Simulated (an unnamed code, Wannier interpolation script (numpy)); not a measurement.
# Spin Hall response of CuNi

How well does CuNi turn a charge current into a spin current?

Calculated with the unnamed code; PBE, plane waves, spinors with spin–orbit coupling; Wannier interpolation.

### Step 1. Set-up

Symmetry: Cmmm, No. 65, orthorhombic system. Conventional cell: a = 2.574 Å, b = 4.122 Å, c = 4.133 Å, α = 90.00°, β = 90.00°, γ = 90.00°. Nearest to Cu lie 6 Cu at 2.43 to 2.57 Å and 4 Ni at 2.43 Å. Ni has 6 Ni at 2.43 to 2.57 Å and 4 Cu at 2.43 Å nearest. Farther neighbours are not listed.

Coordinates:

```cif
data_structure
_symmetry_space_group_name_H-M 'Cmmm'
_symmetry_Int_Tables_number 65
_cell_length_a 2.5743
_cell_length_b 4.1225
_cell_length_c 4.1331
_cell_angle_alpha 90.000
_cell_angle_beta 90.000
_cell_angle_gamma 90.000
_cell_volume 43.86
loop_
_atom_site_label
_atom_site_type_symbol
_atom_site_symmetry_multiplicity
_atom_site_Wyckoff_symbol
_atom_site_fract_x
_atom_site_fract_y
_atom_site_fract_z
_atom_site_occupancy
Cu1 Cu 2 c 0.50000 0.00000 0.50000 1
Ni1 Ni 2 a 0.00000 0.00000 0.00000 1
```

The cell is taken from the Materials Project. The cell comes from a database of computed structures and need not be a phase that has been made.

### Step 2. SCF on spinors

Anomalous and spin Hall currents need spin–orbit coupling here, so the states are spinors from the start. The run fixes the density and the energy scale for the windows of the Wannier step. With the coupling on, the direction of the moments lowers the symmetry and decides which components may be finite. A path through the zone is solved too, as a test for the model.

Starting order: parallel moments, majority spin along (0.00, 0.00, 1.00).

File input.yaml:

```yaml
crystal:
  lattice:
    - [1.287150885, -2.061245655, 0.0]
    - [1.287150885, 2.061245655, 0.0]
    - [0.0, 0.0, 4.13314932]
  atoms:
    - { symbol: Cu, position: [0.5, 0.5, 0.5] }
    - { symbol: Ni, position: [0.0, 0.0, 0.0], spin: 1.0, spin_axis: [0.0, 0.0, 1.0] }
kpoints:
  mp_grid: { grid: [9, 9, 5] }
  band_path:
    path:
      - [0.0, 0.0, 0.0]
      - [-0.5, 0.5, 0.0]
      - [-0.3474853649, 0.6525146351, 0.0]
      - [0.3474853649, 0.3474853649, 0.0]
      - [0.0, 0.0, 0.0]
      - [0.0, 0.0, 0.5]
    npoints: 15
scf:
  occupations: { method: fermi_dirac, width: 0.05 }
  n_extra_bands: 17
  max_iter: 120
hamiltonian:
  xc: pbe
  pseudopotentials: { kind: nc_fr }
magnetization:
  noncollinear: true
  spin_orbit: true
basis:
  ecutwfc: 1070.0
output:
  write_bands: true
  eigenvalues: true
checkpoint:
  write: ck
```

Run with:

```bash
> dft run input.yaml --threads 2 --pin off --max-ram 6144MiB --backend cpu --events-out ev --progress --plain --runs-dir out
```

Numbers of over 12 decimals in the logs are rounded to 6 here.

Log:

```text
Warning: basis.ecutwfc = 1070 eV is below the records' recommended 1333.357926 eV, and the density's cutoff is lower with it unless basis.ecutrho_ratio is high enough to keep the records' density cutoff: compare with a run at a higher cutoff
scf.n_extra_bands = 17 over 37 filled bands (N_el = 37.0): the run solves 54 bands
Engine: dft, aarch64-unknown-linux-gnu
Pseudopotentials: kind: nc_fr
Pseudopotential: Cu, nc_fr, valence charge 19, recommended cutoff 1251.723767 eV (normal), Cu.nc_fr.paw (PseudoDojo's, or run here from an input of PseudoDojo's: the run reads no file of this project's for it)
Pseudopotential: Ni, nc_fr, valence charge 18, recommended cutoff 1333.357926 eV (normal), Ni.nc_fr.paw (PseudoDojo's, or run here from an input of PseudoDojo's: the run reads no file of this project's for it)
Functional definition: PBE
  parameter kappa = 0.804
  parameter beta = 0.066725
  exchange = pbe_x(kappa = kappa, mu = beta*pi^2/3)
  correlation = pbe_c(beta = beta)
Crystal: 2 atoms, lattice volume = 21.932 Å³
Basis set: ecut = 1070 eV, 1735 PW (Γ)
Bands: 54, of which v1, the nominal top of the filled ones, is band 37 counted from 1 (36 counted from 0)
Symmetry: 4 space group operations + 4 with time reversal
Magnetic group: BNS 65.485 (UNI 583), of the structure as read, at distance tolerance 2.8e-5 Å
k-points: 75 of 405 (time reversal used)
Projection manifold: j_resolved (fully-relativistic pseudo-atomic orbitals)
Non-local potential: Cu, projectors of the file, l = 0: 2, l = 1: 4, l = 2: 4
Non-local potential: Ni, projectors of the file, l = 0: 2, l = 1: 4, l = 2: 4
Initial density: superposition of atomic densities (chi_scale 0.1, normalization cell)
Starting moments: Σ|m| = 1 μB on 1 of 2 sites
Initial wavefunctions: pseudopotential atomic-orbital guess
Functional: x = pbe(κ = 0.804, μ = 0.219515), c = pbe(β = 0.066725)
SCF iter   1: F=—  HF=-9728.147572 eV  |F-HF|=—  |Δ(HF+E_count)|=         —  Δρ=4.84e-1  dr2=5.82e1  dr2_m=1.30e0  ethr=3.10e-3  |M|=6.95e-2 ∫|m|=1.10e-1 μB  |m|>n=0.0e0 m-floor=0.0e0 τ_xc=0.0e0 mc-row=0.0e0  β_m=0.30  ⟨swp⟩=9.1  Hψ=23140  notcnv=0  defer=342
preconditioner: auto → none  [metal: Δε(μ)=0.004 eV  Ē_g=15.774 eV  σ=0.050 eV  W_gap=0.02  n_scr=6 (ndim 8)  ℏωp=36.3 eV  f_vac=0.000  D(μ)=2.80/eV (n_scr^D=36)  sad-step TF]
SCF iter   2: F=—  HF=-9723.494430 eV  |F-HF|=—  |Δ(HF+E_count)|=    4.65e0  Δρ=1.91e-1  dr2=3.79e0  dr2_m=1.48e-1  ethr=3.10e-3  |M|=4.51e-1 ∫|m|=5.20e-1 μB  |m|>n=0.0e0 m-floor=0.0e0 τ_xc=9.3e-6 mc-row=0.0e0  β_m=0.30  ⟨swp⟩=3.1  Hψ=8576  notcnv=0  defer=702
SCF iter   3: F=—  HF=-9722.933925 eV  |F-HF|=—  |Δ(HF+E_count)|=   5.61e-1  Δρ=6.65e-2  dr2=2.89e-1  dr2_m=1.46e-1  ethr=3.10e-3  |M|=3.01e-1 ∫|m|=4.07e-1 μB  |m|>n=0.0e0 m-floor=0.0e0 τ_xc=1.2e-4 mc-row=0.0e0  β_m=0.30  ⟨swp⟩=2.7  Hψ=7311  notcnv=0  defer=724
SCF iter   4: F=—  HF=-9722.880392 eV  |F-HF|=—  |Δ(HF+E_count)|=   5.35e-2  Δρ=4.00e-2  dr2=1.63e-1  dr2_m=7.71e-2  ethr=7.80e-4  |M|=3.01e-1 ∫|m|=4.01e-1 μB  |m|>n=0.0e0 m-floor=0.0e0 τ_xc=1.7e-4 mc-row=0.0e0  β_m=0.30  ⟨swp⟩=2.2  Hψ=5441  notcnv=0  defer=724
SCF iter   5: F=—  HF=-9722.865958 eV  |F-HF|=—  |Δ(HF+E_count)|=   1.44e-2  Δρ=3.46e-2  dr2=6.12e-3  dr2_m=6.02e-2  ethr=4.42e-4  |M|=2.56e-1 ∫|m|=3.58e-1 μB  |m|>n=0.0e0 m-floor=0.0e0 τ_xc=1.9e-4 mc-row=0.0e0  β_m=0.30  ⟨swp⟩=2.2  Hψ=4976  notcnv=0  defer=734
SCF iter   6: F=—  HF=-9722.869270 eV  |F-HF|=—  |Δ(HF+E_count)|=   3.31e-3  Δρ=2.89e-2  dr2=6.68e-4  dr2_m=4.20e-2  ethr=1.65e-5  |M|=2.31e-1 ∫|m|=3.31e-1 μB  |m|>n=0.0e0 m-floor=0.0e0 τ_xc=2.1e-4 mc-row=0.0e0  β_m=0.30  ⟨swp⟩=2.5  Hψ=6525  notcnv=0  defer=734
SCF iter   7: F=—  HF=-9722.872331 eV  |F-HF|=—  |Δ(HF+E_count)|=   3.06e-3  Δρ=2.54e-2  dr2=7.47e-5  dr2_m=3.24e-2  ethr=1.81e-6  |M|=2.04e-1 ∫|m|=3.03e-1 μB  |m|>n=0.0e0 m-floor=0.0e0 τ_xc=2.1e-4 mc-row=0.0e0  β_m=0.30  ⟨swp⟩=2.0  Hψ=4699  notcnv=0  defer=734
SCF iter   8: F=—  HF=-9722.874855 eV  |F-HF|=—  |Δ(HF+E_count)|=   2.52e-3  Δρ=2.28e-2  dr2=2.53e-5  dr2_m=2.60e-2  ethr=2.02e-7  |M|=1.80e-1 ∫|m|=2.75e-1 μB  |m|>n=0.0e0 m-floor=0.0e0 τ_xc=2.1e-4 mc-row=0.0e0  β_m=0.30  ⟨swp⟩=2.0  Hψ=5450  notcnv=0  defer=734
SCF iter   9: F=—  HF=-9722.876946 eV  |F-HF|=—  |Δ(HF+E_count)|=   2.09e-3  Δρ=2.06e-2  dr2=2.62e-6  dr2_m=2.13e-2  ethr=6.84e-8  |M|=1.58e-1 ∫|m|=2.50e-1 μB  |m|>n=0.0e0 m-floor=0.0e0 τ_xc=1.9e-4 mc-row=0.0e0  β_m=0.30  ⟨swp⟩=2.2  Hψ=6050  notcnv=0  defer=734
Mixer restart at iter 9: flushing history
spin-set hold released at iteration 9 (site moments contracting): the magnetisation degrees of freedom join the quasi-Newton model from the next iteration; the mixer history was flushed
[...]
SCF iter  14: F=—  HF=-9722.886922 eV  |F-HF|=—  |Δ(HF+E_count)|=   5.91e-5  Δρ=1.65e-3  dr2=3.10e-5  dr2_m=1.37e-4  ethr=7.08e-9  |M|=1.34e-2 ∫|m|=2.79e-2 μB  |m|>n=0.0e0 m-floor=0.0e0 τ_xc=9.6e-6 mc-row=0.0e0  β_m=0.53  ⟨swp⟩=3.2  Hψ=8333  notcnv=0  defer=746
SCF iter  15: F=—  HF=-9722.887017 eV  |F-HF|=—  |Δ(HF+E_count)|=   9.51e-5  Δρ=9.43e-4  dr2=5.37e-6  dr2_m=4.50e-5  ethr=7.08e-9  |M|=7.62e-3 ∫|m|=1.44e-2 μB  |m|>n=0.0e0 m-floor=0.0e0 τ_xc=2.9e-6 mc-row=0.0e0  β_m=0.65  ⟨swp⟩=3.1  Hψ=7612  notcnv=0  defer=746
SCF iter  16: F=—  HF=-9722.887044 eV  |F-HF|=—  |Δ(HF+E_count)|=   2.77e-5  Δρ=5.93e-4  dr2=5.42e-6  dr2_m=1.79e-5  ethr=7.08e-9  |M|=9.93e-4 ∫|m|=2.00e-3 μB  |m|>n=0.0e0 m-floor=0.0e0 τ_xc=4.7e-7 mc-row=0.0e0  β_m=0.65  ⟨swp⟩=3.1  Hψ=7282  notcnv=0  defer=746
SCF iter  17: F=—  HF=-9722.887046 eV  |F-HF|=—  |Δ(HF+E_count)|=   1.29e-6  Δρ=3.75e-4  dr2=4.77e-7  dr2_m=7.17e-6  ethr=7.08e-9  |M|=1.63e-3 ∫|m|=3.24e-3 μB  |m|>n=0.0e0 m-floor=0.0e0 τ_xc=2.7e-7 mc-row=0.0e0  β_m=0.82  ⟨swp⟩=2.0  Hψ=5868  notcnv=0  defer=746
SCF iter  18: F=—  HF=-9722.887048 eV  |F-HF|=—  |Δ(HF+E_count)|=   2.39e-6  Δρ=7.43e-5  dr2=7.87e-8  dr2_m=2.79e-7  ethr=2.70e-10  |M|=6.34e-4 ∫|m|=1.24e-3 μB  |m|>n=0.0e0 m-floor=0.0e0 τ_xc=1.3e-8 mc-row=0.0e0  β_m=0.77  ⟨swp⟩=9.4  Hψ=20165  notcnv=0
SCF iter  19: F=—  HF=-9722.887048 eV  |F-HF|=—  |Δ(HF+E_count)|=   1.94e-7  Δρ=1.64e-5  dr2=5.25e-9  dr2_m=1.37e-8  ethr=2.13e-10  |M|=1.14e-4 ∫|m|=2.31e-4 μB  |m|>n=0.0e0 m-floor=0.0e0 τ_xc=1.1e-9 mc-row=0.0e0  β_m=0.82  ⟨swp⟩=3.5  Hψ=10446  notcnv=0
SCF iter  20: F=—  HF=-9722.887048 eV  |F-HF|=—  |Δ(HF+E_count)|=   1.59e-8  Δρ=1.68e-5  dr2=7.13e-8  dr2_m=5.79e-10  ethr=1.42e-11  |M|=9.75e-6 ∫|m|=2.05e-5 μB  |m|>n=0.0e0 m-floor=0.0e0 τ_xc=5.5e-11 mc-row=0.0e0  β_m=0.82  ⟨swp⟩=3.9  Hψ=11704  notcnv=0
SCF iter  21: F=—  HF=-9722.887048 eV  |F-HF|=—  |Δ(HF+E_count)|=   3.89e-9  Δρ=1.25e-5  dr2=3.34e-8  dr2_m=5.43e-10  ethr=1.42e-11  |M|=9.84e-6 ∫|m|=2.86e-5 μB  |m|>n=0.0e0 m-floor=0.0e0 τ_xc=9.1e-11 mc-row=0.0e0  β_m=0.64  ⟨swp⟩=2.8  Hψ=7559  notcnv=0
SCF iter  22: F=—  HF=-9722.887048 eV  |F-HF|=—  |Δ(HF+E_count)|=   2.56e-9  Δρ=4.66e-6  dr2=4.76e-9  dr2_m=1.04e-10  ethr=1.42e-11  |M|=4.22e-6 ∫|m|=1.25e-5 μB  |m|>n=0.0e0 m-floor=0.0e0 τ_xc=2.0e-11 mc-row=0.0e0  β_m=0.70  ⟨swp⟩=2.0  Hψ=7053  notcnv=0
SCF iter  23: F=-9722.887048 eV  HF=-9722.887048 eV  |F-HF|=2.40e-10  |Δ(HF+E_count)|=  4.37e-10  Δρ=1.20e-6  dr2=2.47e-10  dr2_m=4.47e-12  ethr=1.29e-11  |M|=2.92e-7 ∫|m|=2.63e-6 μB  |m|>n=0.0e0 m-floor=0.0e0 τ_xc=3.0e-13 mc-row=0.0e0  ⟨swp⟩=2.0  Hψ=5085  notcnv=0
WARN: the starting moments were not kept: the SCF closed with an absolute magnetisation of 2.6e-6 μB, where they sum to 1 μB in size (1 site). That is at most 0.1 of that sum. Measured as dr2_m measures the in/out step, that magnetisation stands 4.7e-12 eV from none, at or under the dr2_threshold of 1.0e-7 eV: it is no larger than a step whose dr2_m would equal this threshold. The system may hold no moment; this SCF  [...]
SCF 1 converged in 23 iterations: F = -9722.887048 eV  dr2 = 2.47e-10
NSCF: frozen V_eff on 76 k-points
SCF converged after 23 iterations
Magnetization: |M| = 0.0000 μB,  M = (-0.0000, +0.0000, -0.0000) μB
Absolute magnetization: 0.0000 μB (∫|m|)
  site 0: m = (-0.0000, +0.0000, -0.0000) μB, |m| = 0.0000 μB  (R = 1.00 Å)
  site 1: m = (-0.0000, -0.0000, -0.0000) μB, |m| = 0.0000 μB  (R = 1.00 Å)
Free energy (F): -9722.887048 eV
Harris-Foulkes:  -9722.887048 eV  (|F-HF|=2.40e-10)
Internal energy: -9722.878615 eV  (E = F + TS)
E sigma→0 (E₀):  -9722.882832 eV
Entropy (-TS):   -0.008433 eV (-4.216 meV/atom)
Fermi energy:    18.501157 eV
--- Per-component energies (eV) ---
  E_band       = -596.986311
  E_kinetic    = 4517.590483
  E_local      = -7750.928836  (includes V_loc(G=0)·N_el)
  E_nonlocal   = -1628.511974
  E_hartree    = 2762.835698
  E_xc         = -1218.008060
  E_vxc        = -1260.807308  (∫ρ·V_xc dr)
  E_ewald      = -6405.855926
  E_smearing   = -0.008433  (= −TS)
  E_closure    = 0.000000  (closes the sum)
  Σ components = -9722.887048   (vs F -9722.887048, Δ=0.00e0)
--- Band table (eV; the first three rows and the last of 75) ---
  k-point 0: bands = [... 33 lower, 17.3614, 17.7100, 17.7100, 18.2248, 18.2248, 18.4297, 18.4297, 23.5062, ... 13 higher]
  k-point 1: bands = [... 33 lower, 16.8954, 17.3269, 17.3269, 18.1993, 18.1993, 18.2972, 18.2972, 25.5178, ... 13 higher]
  k-point 2: bands = [... 33 lower, 16.8032, 17.2648, 17.2648, 17.9701, 17.9701, 18.2237, 18.2237, 29.5534, ... 13 higher]
  k-point 74: bands = [... 33 lower, 17.5990, 18.6617, 18.6617, 20.1697, 20.1697, 21.7890, 21.7890, 24.7329, ... 13 higher]
```

Elapsed: 1.9 min, on 2 threads of Arm Neoverse V1, shared host; peak memory 0.66 GiB.

In the SCF lines HF is the Harris–Foulkes energy and dr2 the Hartree energy of the density residual, in eV; the loop may stop once dr2 is under the threshold and the program's other checks hold. Hψ counts applications of the Hamiltonian.

Read from the output:

| Property | Result |
| --- | --- |
| Fermi energy | 18.50 eV |
| magnetization | 0 μB |

The spin moment about the atom, smooth weight 0.5 Å wide vanishes on all atoms.

The moments are lost.

The cutoff lies under the one recommended for these potentials, to save time; total energies need not be converged at it.

### Step 3. Overlaps and projections

Hall sums need up to millions of k-points, far too many to solve directly. Wannier functions carry the Hamiltonian from a coarse mesh to any point. States in the frozen window are kept exactly on the mesh, and the wide outer window gives the s and p orbitals states to project on.

Trial orbitals: Cu 4s, Cu 4p, Cu 3d, Ni 4s, Ni 4p and Ni 3d (36 spinor functions). The windows are counted from the Fermi energy of the run before: outer to 48.0 eV above it, frozen to 3.0 eV.

input.yaml, the sections that differ from step 2:

```yaml
kpoints:
  mp_grid: { grid: [9, 9, 5] }
checkpoint:
  read: ck
  post_process_only: true
output:
  wannier:
    kmesh: [6, 6, 4]
    projections:
      - { species: Cu, l: s, shell: 4 }
      - { species: Cu, l: p, shell: 4 }
      - { species: Cu, l: d, shell: 3 }
      - { species: Ni, l: s, shell: 4 }
      - { species: Ni, l: p, shell: 4 }
      - { species: Ni, l: d, shell: 3 }
    seedname: w
    disentanglement: { window: [9.05, 66.5], frozen_window: [9.05, 21.5] }
# crystal, scf, hamiltonian, magnetization, basis: as in step 2
```

Log:

```text
[...]
Cu: the file doesn't list 4p, so it is added from the neutral free atom
Ni: the file doesn't list 4p, so it is added from the neutral free atom
[...]
Crystal: 2 atoms, lattice volume = 21.932 Å³
Basis set: ecut = 1070 eV, 1735 PW (Γ)
Bands: 54, of which v1, the nominal top of the filled ones, is band 37 counted from 1 (36 counted from 0)
Symmetry: 4 space group operations + 4 with time reversal
[...]
k-points: 75 of 405 (time reversal used)
Projection manifold: j_resolved (fully-relativistic pseudo-atomic orbitals)
[...]
Stability of the state it starts from, as read at its close in the noncollinear treatment: not read negative (Ritz values of 1 − χ₀K, real part plus size of imaginary part, from 0.26 to 0.29, by its mixing steps under the symmetry group of the SCF that read it)
Starting moments: Σ|m| = 1 μB on 1 of 2 sites; this step starts from the density that it was given
[...]
NSCF: frozen V_eff on 75 k-points
SCF 1: post-processed at a frozen density
[...]
WARN: eigensolver did not converge (k=0): 2 band(s) unlocked after 20 sweeps at ethr=1.54e-12 eV (storage-precision floor; scheduled 1.00e-12 eV) (lowest unlocked band 52, counted from 0; max residual 2.91e-4 eV among the unlocked bands, 2.91e-4 eV over every band; other slots of this pass that fall short are told together in one closing line; warning suppressed until the next SCF loop or pass starts)
WARN: eigensolver did not converge in 4 slots of this pass, the one above among them; of largest residual over every band (k=26): 2 band(s) unlocked (lowest unlocked band 52, counted from 0; max residual 8.99e-4 eV among the unlocked bands, 8.99e-4 eV over every band); of lowest unlocked band (k=2): band 50
the Wannier pass solved 42 of the 144 points of its mesh, and has the states at the others by symmetry: states obtained by the crystal's operations at points that were solved too leave a residual of 7.02e-13 eV (read by the count's bands and the next), within 1.11e-5 eV
[...]
post-processed at a frozen density (a non-self-consistent diagonalisation pass)
Frozen density: held to its close (this run's Kohn–Sham map moves it by 0.723 times the closing residual that it is held to, a close tighter than 2.5e-8 e/Å³ being held as that figure; up to 4 times is held)
Magnetization: |M| = 0.0000 μB,  M = (+0.0000, -0.0000, -0.0000) μB
Absolute magnetization: 0.0000 μB (∫|m|)
  site 0: m = (-0.0000, +0.0000, -0.0000) μB, |m| = 0.0000 μB  (R = 1.00 Å)
  site 1: m = (+0.0000, -0.0000, -0.0000) μB, |m| = 0.0000 μB  (R = 1.00 Å)
Free energy (F): -9722.887048 eV
[...]
Internal energy: -9722.878615 eV  (E = F + TS)
E sigma→0 (E₀):  -9722.882832 eV
Entropy (-TS):   -0.008433 eV (-4.216 meV/atom)
Fermi energy:    18.501157 eV
[...]
--- Band table (eV; the first three rows and the last of 75) ---
  k-point 0: bands = [... 33 lower, 17.3614, 17.7100, 17.7100, 18.2248, 18.2248, 18.4297, 18.4297, 23.5062, ... 13 higher]
  k-point 1: bands = [... 33 lower, 16.8954, 17.3269, 17.3269, 18.1993, 18.1993, 18.2972, 18.2972, 25.5178, ... 13 higher]
  k-point 2: bands = [... 33 lower, 16.8032, 17.2648, 17.2648, 17.9701, 17.9701, 18.2237, 18.2237, 29.5534, ... 13 higher]
  k-point 74: bands = [... 33 lower, 17.5990, 18.6617, 18.6617, 20.1697, 20.1697, 21.7890, 21.7890, 24.7329, ... 13 higher]
```

It took 3 min on 2 threads; peak memory 1.6 GiB.

The run warns that some states missed the solver's threshold; the test on the path below shows whether that reached the model.

The run wrote the overlaps, projections and energies for the next step.

(Part 1 of 2 ends here.)

[Logs and program files are shortened in this print: banners, set-up blocks, solver, clock and traceback lines can be left out without a mark of their own.]

[Logs are printed without paths, hosts, clocks, repeated set-up lines and the standing remarks that a program may print on its own settings, such as how far it seeks lower states.]

[Hosts, paths, dates, database ids (printed as entryN), source tags and the programs' standing remarks are cut or masked in the printed files.]

[Where a cell is said to come from a database of computed structures, the database is the Materials Project.]

[Lattice constants of own cells that a recipe calls measured were typed without a cited source.]

[This study's Quantum ESPRESSO runs used version 7.5.]
